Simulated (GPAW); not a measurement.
### Energy-loss spectra of SiC (Moissanite 3C) at finite momentum

The structure is cubic, space group F-43m (No. 216). Conventional cell: a = 4.358 Å, b = 4.358 Å, c = 4.358 Å, α = 90.00°, β = 90.00°, γ = 90.00°. Nearest to Si lie 4 C at 1.89 Å. Nearest to C lie 4 Si at 1.89 Å. Farther neighbours are not listed.

- method: DFT, revPBE, plane-wave PAW (GPAW data sets), scalar-relativistic, RPA, finite momentum transfer (and 2 further levels or steps)
- program: GPAW 26.7.0
- settings of one run: response mesh 16×16×16, line width 0.15 eV, local field cutoff 80 eV, cutoff 500 eV, momentum 0.18 Å⁻¹, RPA kernel
- cost: 3 runs, 45 s in all on 1 thread of Arm Neoverse V2, shared host (the runs of this entry)
- notes: The window ends at 30 eV, and stronger loss can lie above it. Excitons are missing, and the revPBE gap shifts the onset of loss.
- centre of weight of the strongest loss peak in the window (loss at finite momentum, q = 0.18 per Å): 23.1 eV
- centre of weight of the strongest loss peak in the window (loss with ALDA, q = 0.62 per Å): 24.3 eV

At q = 0.18 Å⁻¹ the loss function has distinct maxima near 22.6 eV and 25.0 eV.  Heights and fine structure depend on the k-mesh and the broadening typed.

[Hosts, paths, dates, database ids (printed as entryN), source tags and the programs' standing remarks are cut or masked in the printed files.]
